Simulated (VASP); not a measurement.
# Rock-salt MgS: the band-gap opening lost when HSE06 screens long-range exchange

A global hybrid functional such as PBE0 and a screened one such as HSE06 can carry the same share of exact exchange and still give different band gaps. Anyone who compares gaps from the two, or wants to pass from one to the other without a new run, needs the size of that difference. For rock-salt MgS it can be estimated from a single constant. The first attempt below contains an error, which a check exposes and which is then corrected.

## Where the constant comes from

In generalised Kohn-Sham theory the gap grows almost linearly with the share α of exact exchange. HSE splits the Coulomb interaction into two parts,

1/r = erfc(ωr)/r + erf(ωr)/r

and keeps exact exchange only for the first, short-range part. The second part is smooth. Since erf(x) ≈ 2x/√π for small x, at distances well below 1/ω it is a constant:

erf(ωr)/r → c = 2ω/√π

With a constant interaction the exchange operator is −c(e²/4πε₀)ρ(r,r′), where ρ is the density matrix of one spin. This matrix projects on the filled states. It returns a filled state unchanged and gives zero on an empty one, so full exact exchange with this interaction lowers every filled level by c·e²/4πε₀ and leaves the empty levels where they are.

HSE puts semilocal exchange in place of the missing long-range part. That shifts both band edges nearly alike, and its effect on the gap is neglected.

| quantity | symbol | value | unit | origin |
| --- | --- | --- | --- | --- |
| k-point mesh of the calculation | k | 5×5×5 | – | setting of the run |
| k-point mesh of the PBE run | k_0 | 8×8×8 | – | setting of the run |
| band edges (indirect gap): valence top, conduction bottom (fractional k) | k_v, k_c | (0, 0, 0), (0.5, 0.5, 0) | – | computed [1] |
| PBE gap | E_g(0) | 2.776 | eV | computed [1] |
| share of exact exchange in the global hybrid | α_g | 0.25 | – | setting of the run |
| gap of that global hybrid | E_g(α_g) | 4.488 | eV | computed [2] |
| share of short-range exact exchange in HSE | α | 0.25 | – | setting of the run |
| range parameter of HSE06 | ω_6 | 0.2 | 1/Å | setting of the run |
| computed HSE06 gap, used from here on to size the hole | E_g^HSE06 | 3.772 | eV | computed [3] |
| electronic dielectric constant, mean (field response) | ε_∞ | 5.532 | – | computed [4] |
| functional and k mesh of the field response | k_ε | LDA, 10×10×10 | – | setting of the run |

[1] Computed: VASP 6.6.1, plane waves and PAW, Kohn-Sham DFT, PBE.

[2] Computed: VASP 6.6.1, plane waves and PAW, Kohn-Sham DFT, PBE0.

[3] Computed: VASP 6.6.1, plane waves and PAW, Kohn-Sham DFT, HSE06.

[4] Computed: VASP 6.6.1, plane waves and PAW, Kohn-Sham DFT, LDA.

Constants: e^2/4πε_0 = 14.4 eV Å; a_B = 0.52918 Å.

The gap is indirect, from Γ to X.

## First attempt

The slope of the gap with the share of exact exchange follows from the PBE and PBE0 gaps:

dE_g/dα = [E_g(α_g) − E_g(0)]/α_g = (4.488 − 2.776) eV / 0.2500 = 6.848 eV

At HSE's share the global hybrid has the gap

E_g^glob = E_g(0) + α · dE_g/dα = 2.776 eV + 0.2500 × 6.848 eV = 4.488 eV

This is the PBE0 gap again, because the two shares are equal.

Dropping the long-range exchange removes the lowering of the filled levels. The largest loss is therefore

L₆ᵐᵃˣ = (e²/4πε₀) · 2ω₆/√π = 14.400 eV Å × 2 × 0.2000 Å⁻¹ / √π = 3.250 eV

and the HSE06 gap should be

4.488 eV − 3.250 eV = 1.238 eV

## The alarm and the repair

This gap lies far below the PBE value of 2.776 eV. HSE06 still has its short-range exact exchange, which opens the gap beyond PBE, so removing the long-range part cannot take away more than the whole opening of 1.712 eV.

The units are right, so a missing pure number is the natural suspect. The shift c·e²/4πε₀ belongs to full exact exchange, but only the share α of the hybrid's exchange is exact, and only that share can be lost. The correct law is

L₆ᵐᵃˣ = α · (e²/4πε₀) · 2ω₆/√π

L₆ᵐᵃˣ = 0.2500 × 14.400 eV Å × 2 × 0.2000 Å⁻¹ / √π = 0.8124 eV

The estimated HSE06 gap becomes

E_g⁰⁶ = 4.488 eV − 0.8124 eV = 3.676 eV

which lies between the PBE and PBE0 gaps, as it should.

## The size of the exchange hole

The constant is the largest value of erf(ωr)/r. Averaged over an exchange hole of Gaussian shape, with width σ along each axis, the interaction is

⟨erf(ωr)/r⟩ = (2ω/√π) / √(1 + 2ω²σ²)

A wide hole or a large ω thus makes the loss smaller than the constant says. The computed HSE06 gap of 3.772 eV now serves as an input, to find the share q of the largest loss that occurs:

q = (4.488 − 3.772) eV / 0.8124 eV = 0.881

Setting q = 1/√(1 + 2ω₆²σ²) and solving for the width gives

σ = √[(1/q² − 1)/2] / ω₆ = √[(1/0.881² − 1)/2] / 0.2000 Å⁻¹ = 1.9 Å

This is an effective range for the two band edges together, fitted to HSE06 and not an independent prediction. More covalent solids, with more extended valence states, have wider holes, and there the constant overstates the loss more.

## Reducing the share instead of the range

In a solid the long-range exchange is weakened to roughly 1/ε∞ of its bare strength, not removed. A global hybrid can take 1/ε∞ as its share at all distances:

E_g^(1/ε) = E_g(0) + (dE_g/dα)/ε∞ = 2.776 eV + 6.848 eV / 5.532 = 4.014 eV

This costs 0.474 eV of the PBE0 gap, less than HSE06 gives up by cutting the long range entirely.

| step | symbol | value | unit |
| --- | --- | --- | --- |
| slope of the gap with the share | dE_g/dα | 6.848 | eV |
| global-hybrid gap at HSE's share | E_g^glob | 4.488 | eV |
| largest loss | L_6^max | 0.8124 | eV |
| HSE06 gap with the largest loss | E_g^06 | 3.676 | eV |
| share of the largest loss that occurs | q | 0.881 | – |
| effective range of the exchange at the two edges that this implies, read as a Gaussian width | σ | 1.9 | Å |
| gap of a global hybrid with share 1/ε∞ | E_g^1/ε | 4.014 | eV |

## Against the HSE06 calculation

| quantity | by hand | reference | unit | hand value less reference |
| --- | --- | --- | --- | --- |
| HSE06 gap with the largest loss, against the HSE06 calculation | 3.676 | 3.772 (a) | eV | −0.096 (−2.5 %) |

(a) Full calculation, as in [3].

The reference is itself a computed gap, at the HSE06 level. The estimate is 0.096 eV too low. The 2.5 % miss in the gap flatters the model, since most of the gap was put in through PBE0; the loss itself is overestimated by about 13 %.

The sign is the one argued above: a hole of finite width feels less than the constant. The size is less certain. Unscreened exchange converges slowly with the k-point mesh, so on 5×5×5 points the treatment of the Coulomb singularity enters the PBE0 gap. If it moved that gap by about 0.1 eV, as much as the whole miss, σ would go to zero in one direction and to about 3 Å in the other. The loss is therefore much better founded than the width.

As for the question of the opening, the constant puts the loss at no more than about 47 % of the PBE0 gap opening, and the computed gaps give about 42 %. In the PBE, HSE06 and PBE0 calculations alike the gap runs from Γ to X, so the three gaps refer to the same pair of band edges. Screening away the long-range exchange thus costs MgS a little over two fifths of the opening that PBE0 gives.

Measured cost of this study's runs, whether or not they are used above (VASP, MgS, 2 atoms, cutoff 350 eV), all on 4 MPI ranks of Intel Xeon Platinum 8488C (Sapphire Rapids), shared host:

| run | level | k-mesh | wall time |
| --- | --- | --- | --- |
| relaxation of atoms | LDA | 8×8×8 | 1.8 s |
| SCF and bands | PBE | 8×8×8 | 5 s |
| SCF and bands | HSE06 | 5×5×5 | 78 s |
| dielectric response | LDA | 10×10×10 | 12 s |
| SCF and bands | PBE0 | 5×5×5 | 65 s |

[Starting structures of one or more of these runs were taken from the Crystallography Open Database.]
